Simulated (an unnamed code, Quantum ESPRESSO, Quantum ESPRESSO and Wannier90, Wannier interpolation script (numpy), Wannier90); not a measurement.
**FeO: intrinsic Hall effects**

Aim: the intrinsic anomalous Hall and Nernst conductivities of FeO, and how far they are converged.

Calculated with Quantum ESPRESSO and Wannier90; PBEsol, plane waves, spinors with spin–orbit coupling; Wannier interpolation.

This is a report of a sequence of runs, with most program output left out.

The database entry behind the starting cell differs from later determinations by our own check (inexact against later determinations), so it need not match the best structure at ambient conditions.

### 1. Set-up

It takes space group Fm-3m (No. 225, cubic). Conventional cell: a = 4.311 Å, b = 4.311 Å, c = 4.311 Å, α = 90.00°, β = 90.00°, γ = 90.00°. Nearest to Fe lie 6 O at 2.16 Å. Nearest to O lie 6 Fe at 2.16 Å. Farther neighbours and most contacts between anions are not listed.

The cell is taken from the Crystallography Open Database. 

### 2. The state with spin–orbit coupling

Without spin–orbit coupling the anomalous Hall conductivity of a collinear magnet vanishes, so the run uses two-component states. It also sets the energy scale for the windows of the Wannier step. With the coupling on, the direction of the moments lowers the symmetry and decides which components may be finite.

Starting order: parallel moments, majority spin along (0.00, 0.00, 1.00).

The input, scf.in:

```
&control
  calculation = 'scf', prefix = 'w', outdir = './tmp', pseudo_dir = './pseudo'
/
&system
  ibrav = 0, nat = 2, ntyp = 2
  ecutwfc = 77
  occupations = 'smearing', smearing = 'fd', degauss = 0.003675
  nbnd = 31
  noncolin = .true., lspinorb = .true.
  starting_magnetization(1) = 0.375, angle1(1) = 0.0000, angle2(1) = 0.0000
/
&electrons
  conv_thr = 1e-09, mixing_beta = 0.4, mixing_mode = 'plain', electron_maxstep = 100
/
CELL_PARAMETERS angstrom
 0.00000000 2.15540000 2.15540000
 2.15540000 0.00000000 2.15540000
 2.15540000 2.15540000 0.00000000
ATOMIC_SPECIES
 Fe 1.0 Fe.upf
 O 1.0 O.upf
ATOMIC_POSITIONS crystal
 Fe 0.00000000 0.00000000 0.00000000
 O 0.50000000 0.50000000 0.50000000
K_POINTS automatic
 8 8 8 0 0 0
```

Run with:

```bash
$ OMP_NUM_THREADS=1 mpirun -n 4 pw.x -nk 4 -in scf.in > scf.out
```

The job ended after 25 s (4 MPI ranks of Arm Neoverse V2, shared host).

This step gave:

```
Fermi energy           : 14.57 eV
magnetization          : 0, 0, 4 μB
absolute magnetization : 4.01 μB
```

Spin moment in the sphere by atom:

```tsv
atom	x (μB)	y (μB)	z (μB)	size
Fe1	0.00	0.00	3.45	3.45
O2	0.00	0.00	0.32	0.32
```

The run ends ferromagnetic, in the typed pattern.

### 3. Reference path

A path that lies mostly off the mesh serves as the test of the interpolation.

The input, bands.in:

```
&control
  calculation = 'bands', prefix = 'w', outdir = './tmp', pseudo_dir = './pseudo', verbosity = 'low'
/
&system
  ibrav = 0, nat = 2, ntyp = 2
  ecutwfc = 77
  occupations = 'smearing', smearing = 'fd', degauss = 0.003675
  nbnd = 31
  noncolin = .true., lspinorb = .true.
  starting_magnetization(1) = 0.375, angle1(1) = 0.0000, angle2(1) = 0.0000
/
&electrons
  conv_thr = 1e-09, mixing_beta = 0.4, mixing_mode = 'plain', electron_maxstep = 100, diago_full_acc = .true.
/
CELL_PARAMETERS angstrom
 0.00000000 2.15540000 2.15540000
 2.15540000 0.00000000 2.15540000
 2.15540000 2.15540000 0.00000000
ATOMIC_SPECIES
 Fe 1.0 Fe.upf
 O 1.0 O.upf
ATOMIC_POSITIONS crystal
 Fe 0.00000000 0.00000000 0.00000000
 O 0.50000000 0.50000000 0.50000000
K_POINTS crystal_b
6
 0.00000000 0.00000000 0.00000000 10
 0.50000000 0.00000000 0.50000000 10
 0.62500000 0.25000000 0.62500000 10
 0.37500000 0.37500000 0.75000000 10
 0.00000000 0.00000000 0.00000000 10
 0.50000000 0.50000000 0.50000000 10
```

Run with:

```bash
$ OMP_NUM_THREADS=1 mpirun -n 4 pw.x -nk 4 -in bands.in > bands.out
```

Elapsed: 14 s, on 4 MPI ranks.

### 4. States on the Wannier mesh

This interface needs every point of a uniform mesh, without symmetry, and many empty states for the outer window.

The input, nscf.in:

```
&control
  calculation = 'nscf', prefix = 'w', outdir = './tmp', pseudo_dir = './pseudo', verbosity = 'low'
/
&system
  ibrav = 0, nat = 2, ntyp = 2
  ecutwfc = 77
  occupations = 'smearing', smearing = 'fd', degauss = 0.003675
  nbnd = 40
  noncolin = .true., lspinorb = .true.
  starting_magnetization(1) = 0.375, angle1(1) = 0.0000, angle2(1) = 0.0000
  nosym = .true., noinv = .true.
/
&electrons
  conv_thr = 1e-09, mixing_beta = 0.4, mixing_mode = 'plain', electron_maxstep = 100, diago_full_acc = .true.
/
CELL_PARAMETERS angstrom
 0.00000000 2.15540000 2.15540000
 2.15540000 0.00000000 2.15540000
 2.15540000 2.15540000 0.00000000
ATOMIC_SPECIES
 Fe 1.0 Fe.upf
 O 1.0 O.upf
ATOMIC_POSITIONS crystal
 Fe 0.00000000 0.00000000 0.00000000
 O 0.50000000 0.50000000 0.50000000
K_POINTS crystal
216
 0.0000000000 0.0000000000 0.0000000000 0.00462963
 0.0000000000 0.0000000000 0.1666666667 0.00462963
 0.0000000000 0.0000000000 0.3333333333 0.00462963
 ... (the rest of the uniform mesh)
```

Run with:

```bash
$ OMP_NUM_THREADS=1 mpirun -n 4 pw.x -nk 4 -in nscf.in > nscf.out
```

Wall time 67 s (4 MPI ranks); 4.5 min of CPU time.

### 5. The interface to Wannier90

Overlaps between neighbouring points give spreads and the position operator; the spin matrices serve the spin current.

The input, pw2wan.in:

```
&inputpp
  outdir = './tmp', prefix = 'w', seedname = 'w'
  write_mmn = .true., write_amn = .true., write_spn = .true., spn_formatted = .true., write_uHu = .true.
/
```

Run with:

```bash
$ OMP_NUM_THREADS=1 mpirun -n 4 pw2wannier90.x -in pw2wan.in > pw2wannier90.out
```

It took 56 s on 4 MPI ranks.

### 6. Wannier90

The subspace is chosen for smoothness across the zone with the frozen states kept; with no localisation steps the functions are the projections of the trial orbitals on that subspace.

The input, w.win:

```
num_wann = 20
num_bands = 32
exclude_bands = 1-8
dis_win_max = 35.12
dis_froz_max = 15.11
dis_num_iter = 100
dis_conv_tol = 1e-7
dis_mix_ratio = 0.8
num_iter = 0
conv_tol = 1e-6
conv_window = 4
num_print_cycles = 50
guiding_centres = true
spinors = true
spn_formatted = true
write_u_matrices = true
begin projections
f=0.000000,0.000000,0.000000:s;d
f=0.500000,0.500000,0.500000:s;p
end projections
begin unit_cell_cart
ang
 0.00000000 2.15540000 2.15540000
 2.15540000 0.00000000 2.15540000
 2.15540000 2.15540000 0.00000000
end unit_cell_cart
begin atoms_frac
Fe 0.00000000 0.00000000 0.00000000
O 0.50000000 0.50000000 0.50000000
end atoms_frac
mp_grid = 6 6 6
begin kpoints
 0.0000000000 0.0000000000 0.0000000000
 0.0000000000 0.0000000000 0.1666666667
 0.0000000000 0.0000000000 0.3333333333
 ... (the rest of the uniform mesh)
end kpoints
```

Run with:

```bash
$ OMP_NUM_THREADS=1 mpirun -n 4 wannier90.x w > wannier90.out
```

This step gave:

| Item | Value |
| --- | --- |
| gauge-invariant spread | 12.40 Å² |
| diagonal spread | 1.04e-5 Å² |
| off-diagonal spread | 2.977 Å² |
| total spread | 15.38 Å² |

### 7. Check of the interpolation

Before any sum the model is held against the path.

The input, w.win:

```
(the same file with)
geninterp = true
```

Run with:

```bash
$ OMP_NUM_THREADS=1 postw90.x w > geninterp.out
```

Wannier model against the run's bands. Electronic bands along the path, in eV, zero at the Fermi level; # counts the bands kept:

```tsv
point	#9	#10	#11	#12	#13	#14	#15	#16
Γ	-3.41	-3.39	-3.38	-0.77	-0.75	-0.72	-0.10	0.15
halfway	-2.81	-2.81	-2.40	-1.50	0.40	0.44	0.46	0.99
X	-3.03	-2.97	-2.92	-2.18	0.69	0.77	0.78	1.13
halfway	-2.94	-2.89	-2.81	-1.70	0.72	0.75	1.03	1.25
U	-2.83	-2.64	-1.88	-0.83	0.58	0.68	1.37	1.77
halfway	-2.88	-2.60	-1.63	-0.04	0.01	0.74	1.31	1.96
K	-2.82	-2.65	-1.88	-0.84	0.58	0.69	1.36	1.77
halfway	-2.81	-2.75	-0.84	-0.23	-0.03	0.37	0.74	2.42
Γ	-3.41	-3.39	-3.38	-0.77	-0.75	-0.72	-0.10	0.15
halfway	-3.27	-1.61	-1.60	-0.28	-0.17	-0.16	1.63	1.63
L	-2.67	-0.51	-0.49	0.41	0.42	0.61	2.75	2.76
```

The same for DFT:

```tsv
point	#9	#10	#11	#12	#13	#14	#15	#16
Γ	-3.41	-3.39	-3.38	-0.77	-0.75	-0.72	-0.10	0.15
X	-3.03	-2.97	-2.92	-2.18	0.69	0.77	0.78	1.13
U	-2.83	-2.64	-1.88	-0.84	0.58	0.68	1.28	1.72
K	-2.82	-2.65	-1.88	-0.84	0.57	0.69	1.27	1.72
Γ	-3.41	-3.39	-3.38	-0.77	-0.75	-0.72	-0.10	0.15
L	-2.67	-0.51	-0.49	0.41	0.42	0.61	2.75	2.76
```

Numbers from this step:

```
miss along the path near the Fermi energy, r.m.s.  : 0.0062 eV
miss along the path near the Fermi energy, largest : 0.0317 eV
```

### 8. Hall conductivity by postw90

postw90 sums the same curvature point by point at zero temperature, here on a coarse mesh as a check of size and sign.

The input, w.win:

```
(the same file with)
berry = true
berry_task = ahc
berry_kmesh = 30 30 30
fermi_energy_min = 13.5662
fermi_energy_max = 15.5662
fermi_energy_step = 0.1
```

Run with:

```bash
$ OMP_NUM_THREADS=1 mpirun -n 4 postw90.x w > ahc.out
```

T = 0 K, mesh [30, 30, 30]; the frozen window ends at +0.5 eV, and values beyond are untested. Table of anomalous Hall conductivity, xy by shift of the Fermi energy, zero at the Fermi energy typed for the model:

```tsv
shift of the Fermi energy (eV)	anomalous Hall conductivity, xy (S/cm)
-1.000	6.4
-0.900	-7.8
-0.800	11.3
-0.700	-3592
-0.600	-23
-0.500	-125
-0.400	-191
-0.300	-269
-0.200	-129
-0.100	827
0.000	-208
0.100	-14.9
0.200	1319
0.300	332
0.400	-614
0.500	-567
0.600	-354
0.700	-181
0.800	-282
0.900	23.3
1.000	33.1
```

The scan is centred on the Fermi energy typed for the model. At zero temperature and on this coarse mesh it is a rough check: at zero shift it gives (0, 0, -208) S/cm, and the dense sum at 300 K, made further on, gives (0, 0, -215).

### 9. Orbital magnetisation by postw90

The orbital magnetisation comes from the same model with one more set of matrix elements.

The input, w.win:

```
(the same file with)
berry = true
berry_task = morb
berry_kmesh = 30 30 30
fermi_energy = 14.5662
```

Run with:

```bash
$ OMP_NUM_THREADS=1 mpirun -n 4 postw90.x w > morb.out
```

M_orb = (-0.0001, -0.0001, -0.0576) μB a cell, in postw90's sign (it counts the electron's negative charge, so orbital angular momentum parallel to the spin gives a negative number along the spin axis). The atom-centred orbital moment of the model is 0.077 μB; the modern theory also counts itinerant currents.

### 10. Interpolation on dense meshes

Now the model is summed over the zone. Several meshes show the convergence; the finer ones use the symmetry of the state to skip equivalent points.

A script takes Wannier90's subspace and gauge as they are, with no iterations of its own, and reads the exact spin matrices. Pairs of states closer than 0.02 eV are damped in the spin and orbital sums (the key broadening serves the optics alone). Meshes are rounded to multiples of the Wannier mesh, and the results are averaged over the point group, which imposes its zeros and equalities. Vectors are given as (σ_yz, σ_zx, σ_xy). The axis is that of the majority spin, which the programs print as a positive magnetization (up less down electrons); the magnetic moment of electrons points against their spin, so papers that count along it give the other sign.

The input, berry.in:

```
seed = w
model = wannier90
reduce_mesh = true
fermi_energy = 14.56615
temperature = 300
threads = 4
electrons = 14
moments = 0.000 -0.000 3.454  0.000 -0.000 0.323
meshes = 42 42 42  84 84 84  126 126 126
outer_window = -6.41 35.12
frozen_window = -6.41 15.11
broadening = 0.05
plane = -0.5 -0.5 -0.0  1 0 0  0 1 0
plane_points = 61
node_window = 0.2
node_mesh = 14
```

Run with:

```bash
$ python berry.py berry.in
```

It took 66 s on 4 threads; peak memory 0.36 GiB.

The model follows the run's bands within 0.54 eV of the Fermi energy to 6.2 meV r.m.s. and 32 meV at worst, inside the 50 and 400 meV that were set as limits.

On the meshes from coarse to fine the Hall conductivity along the spin axis at 300 K reads -182, -222 and -215 S/cm. The last step changes it by about 3 %.

On the meshes from coarse to fine the spin Hall component z:xy at 300 K reads -83, -89 and -86 (hbar/e) S/cm. The last step changes it by about 3 %, so at the Fermi energy the sum has settled for this model.

T = 300 K, mesh [126, 126, 126]; the frozen window ends at +0.5 eV, and values beyond are untested. Anomalous Hall conductivity, xy against shift of the Fermi energy, zero at the neutral filling:

shift of the Fermi energy (eV), anomalous Hall conductivity, xy (S/cm) and a bar from the least value:
```
    -1.50         -1 #########################
    -1.40         -2 #########################
    -1.35         -4 #########################
    -1.25         -3 #########################
    -1.20         -2 #########################
    -1.10          0 #########################
    -1.00         -4 #########################
    -0.95         -7 #########################
    -0.85         -6 #########################
    -0.75          9 ##########################
    -0.70          6 #########################
    -0.60        -88 ######################
    -0.55       -135 ###################
    -0.45       -189 #################
    -0.35       -193 #################
    -0.30       -186 #################
    -0.20       -161 ##################
    -0.10       -154 ###################
    -0.05       -206 ################
     0.00       -215 ################
     0.05       -184 #################
     0.10       -139 ###################
     0.20       -170 ##################
     0.30       -401 ########
     0.35       -496 ####
     0.45       -590 
     0.55       -465 #####
     0.60       -350 ##########
     0.70       -160 ##################
     0.75       -100 #####################
     0.85          0 #########################
     0.95         76 #############################
     1.00         83 #############################
     1.10         85 #############################
     1.20         85 #############################
     1.25         85 #############################
     1.35        101 ##############################
     1.40        111 ##############################
     1.50         77 #############################
```

T = 300 K, mesh [126, 126, 126]; the frozen window ends at +0.5 eV, and values beyond are untested. Table of spin Hall conductivity, z:xy by shift of the Fermi energy, zero at the neutral filling:

```tsv
shift of the Fermi energy (eV)	spin Hall conductivity, z:xy ((hbar/e) S/cm)
-1.50	-19.1
-1.40	-18.4
-1.35	-18.2
-1.25	-18.2
-1.20	-18.3
-1.10	-18.8
-1.00	-18.3
-0.95	-18.4
-0.85	-19
-0.75	-15.3
-0.70	-13.6
-0.60	-41.3
-0.55	-59.7
-0.45	-76.7
-0.35	-81.4
-0.30	-80.1
-0.20	-72.5
-0.10	-65.3
-0.05	-73.6
0.00	-86.1
0.05	-88.2
0.10	-84.7
0.20	-113
0.30	-201
0.35	-258
0.45	-306
0.55	-239
0.60	-196
0.70	-112
0.75	-79
0.85	-23.7
0.95	9.2
1.00	11.9
1.10	13.5
1.20	13.5
1.25	12.8
1.35	6.9
1.40	1.7
1.50	-7
```

Sign(Ω) log10(1 + |Ω|/Å²), Ω along z of the filled states over k along [1.0, 0.0, 0.0] and k along [0.0, 1.0, 0.0].

Ten even steps from '0' (-0.93) to '9' (0.59), each cell a mean:
```
666666666666666666666666666666
666666666666666666666666666666
666666666666666655666666666666
666666666666666556666666666666
666666666631010166666666666666
666666665325555679866666666666
666666654456666666776666666666
666666314666666666557666666666
666665066666666666556786666666
666664056666666666666698655666
666665056666666666666663356666
666653366666666666666650566666
666556896666666666666650466666
666666687655666666666660566666
666666666755666666666413666666
666666666677666666654456666666
666666666668976555523566666666
666666666666661010136666666666
666666666666655666666666666666
666666666666556666666666666666
666666666666666666666666666666
666666666666666666666666666666
```
Columns: k along [1.0, 0.0, 0.0] from -0.5 to 0.5; rows upwards: k along [0.0, 1.0, 0.0] from -0.5 to 0.5.

Touching points found near the Fermi energy:

```tsv
k1	k2	k3	lower band of the model	E - EF (eV)	Chern number (0: line or unresolved)
0.007	0.007	0.001	18	0.164	0
0.0471	-0.1521	-0.105	15	-0.11	0
-0.1521	0.0471	-0.105	15	-0.11	0
-0.3254	-0.3254	-0.3294	15	0.112	0
0.3254	0.3254	0.3294	15	0.112	0
0.004	-0.3254	0	15	0.112	0
-0.3254	0.004	0	15	0.112	0
0.004	0.004	0.3294	15	0.112	0
-0.004	-0.004	-0.3294	15	0.112	0
-0.4172	0.2518	-0.1654	14	-0.005	0
0.2518	-0.4172	-0.1654	14	-0.005	0
-0.2499	0.4992	0.2493	14	-0.046	0
0.4992	-0.2499	0.2493	14	-0.046	0
-0.4989	-0.2499	0.2512	14	-0.046	0
-0.2499	-0.4989	0.2512	14	-0.046	0
0.2544	0.3907	-0.355	14	0.032	0
0.3907	0.2544	-0.355	14	0.032	0
-0.3645	0.2582	-0.1063	14	0.081	0
0.2582	-0.3644	-0.1062	14	0.081	0
-0.2499	0.4923	0.2424	14	-0.046	0
0.4923	-0.2499	0.2424	14	-0.046	0
0.2506	0.4415	-0.3079	14	-0.028	0
0.4415	0.2506	-0.3079	14	-0.028	0
-0.2499	-0.4831	0.267	14	-0.045	0
-0.4831	-0.2499	0.267	14	-0.045	0
-0.4864	0.2499	-0.2364	14	-0.045	0
0.2499	-0.4864	-0.2364	14	-0.045	0
-0.4772	-0.2499	0.2728	14	-0.043	0
-0.2499	-0.4772	0.2728	14	-0.043	0
0.2502	0.4542	-0.2956	14	-0.035	0
0.4542	0.2502	-0.2956	14	-0.035	0
-0.4612	0.2501	-0.2111	14	-0.039	0
0.2501	-0.4612	-0.2111	14	-0.039	0
0.2499	0.4987	-0.2514	14	-0.046	0
0.4987	0.2499	-0.2514	14	-0.046	0
-0.2545	0.3895	0.135	14	0.034	0
0.3895	-0.2545	0.135	14	0.034	0
-0.4928	0.2499	-0.2429	14	-0.046	0
0.2499	-0.4928	-0.2429	14	-0.046	0
-0.2499	-0.4916	0.2584	14	-0.045	0
```

Lorentzian half width 0.05 eV; sound only where both levels lie in the frozen window. Table of interband conductivity by photon energy:

```tsv
photon energy (eV)	Re xx = Re yy (S/cm)	Re zz (S/cm)	Re xy (S/cm)	Im xy (S/cm)
0.0000	2163	2200	-140	0
0.2500	1183	1362	-74	-45
0.5000	582	622	-68	-40
0.7500	628	648	-54	-66
1.0000	384	390	-20	-50
1.2500	461	471	-12	-35
1.5000	504	509	-14	-32
1.7500	447	450	-9	-26
2.0000	381	382	-8	-20
2.2500	313	314	-9	-14
2.5000	262	263	-12	-9
2.7500	259	259	-18	-9
3.0000	259	258	-16	-8
3.2500	136	137	-23	-3
3.5000	412	412	-29	-7
3.7500	791	796	-36	-10
4.0000	1157	1159	-43	-18
4.2500	1529	1531	-40	-22
4.5000	1903	1903	-44	-25
4.7500	2268	2270	-54	-33
5.0000	2714	2714	-65	-50
5.2500	3660	3652	-83	-85
5.5000	4588	4597	-16	-192
5.7500	4107	4121	106	-103
6.0000	3821	3825	74	-37
```

### 11. Spin Hall conductivity by postw90

postw90 gives one component by its own formula, as a check of size and sign.

The input, w.win:

```
(the same file with)
berry = true
berry_task = shc
shc_method = qiao
berry_kmesh = 30 30 30
shc_alpha = 1
shc_beta = 2
shc_gamma = 3
kubo_adpt_smr = false
kubo_smr_fixed_en_width = 0.1
fermi_energy_min = 13.5662
fermi_energy_max = 15.5662
fermi_energy_step = 0.1
```

Run with:

```bash
$ OMP_NUM_THREADS=1 mpirun -n 4 postw90.x w > shc.out
```

T = 0 K, mesh [30, 30, 30]; the frozen window ends at +0.5 eV, and values beyond are untested. The spin Hall conductivity, z:xy by shift of the Fermi energy, zero at the Fermi energy typed for the model:

```tsv
shift of the Fermi energy (eV)	spin Hall conductivity, z:xy ((hbar/e) S/cm)
-1.000	-17.8
-0.900	-14.3
-0.800	-20.2
-0.700	10
-0.600	-17.1
-0.500	-26.4
-0.400	-47
-0.300	-59.9
-0.200	-49.8
-0.100	-29.6
0.000	-64.9
0.100	-50.7
0.200	-73.3
0.300	-124
0.400	-205
0.500	-186
0.600	-143
0.700	-93.7
0.800	-36
0.900	-10.4
1.000	-5.2
```

The scan is centred on the Fermi energy typed for the model. At zero temperature and on this coarse mesh it is a rough check: at zero shift it gives -64.9, and the dense sum at 300 K gave -86.1 for this component. The two also damp close pairs of states differently (0.1 and 0.02 eV), which matters where spin–orbit splittings are that small.

### 12. Size in conductance quanta

The volume an atom is 10.01 Å³, and its cube root, d = 2.16 Å, serves as a length scale. One conductance quantum over that length gives (e²/h)/d = 3.874×10⁻⁵ S / 2.16×10⁻⁸ cm = 1794 S/cm. The computed -215 S/cm is -0.12 of that. For a sample with a resistivity of 50 μΩ cm (σ = 2×10⁴ S/cm, a value assumed for the example) the Hall angle would be -215/20000 = -1.1 %.

### 13. Results

```json
{"state": "ferromagnetic", "anomalous Hall conductivity at 300 K (yz, zx, xy)": "0, 0, -215 S/cm", "anomalous Nernst conductivity at 300 K": "0, 0, -0.22 A/(m K), in doubt", "spin Hall conductivity z:xy (spin:current,field) at 300 K": "-86 (hbar/e) S/cm", "Wannier functions": "20, miss along the path 6.2 meV r.m.s. near the Fermi energy"}
```

At 300 K the intrinsic Hall conductivity along the spin axis is -215 S/cm. The spin Hall conductivity z:xy is -86 (hbar/e) S/cm, a small value. In doubt: the Nernst value (not converged in the mesh). A shift of the Fermi energy by ±0.1 eV moves the largest component between -215 and -139 S/cm. The curvature on the map reaches about 198 Å². In the results only the spin Hall component with the spin along the moments is given; where spin–orbit splittings are small, it also hangs on the damping of close pairs (0.02 eV here). Only the intrinsic part is computed; wherever there are carriers, scattering adds side-jump and skew parts of either sign. The typed magnetic state was kept; it was not shown to be the lowest, and a real sample may order otherwise. Without a Hubbard U, semilocal functionals describe the d shells of such compounds poorly.

[Logs and program files are shortened in this print: banners, set-up blocks, solver, clock and traceback lines can be left out without a mark of their own.]

[Logs are printed without paths, hosts, clocks, repeated set-up lines and the standing remarks that a program may print on its own settings, such as how far it seeks lower states.]

[Hosts, paths, dates, database ids (printed as entryN), source tags and the programs' standing remarks are cut or masked in the printed files.]

[Where a cell is said to come from a database of computed structures, the database is the Materials Project.]

[Lattice constants of own cells that a recipe calls measured were typed without a cited source.]

[This study's Quantum ESPRESSO runs used version 7.5.]
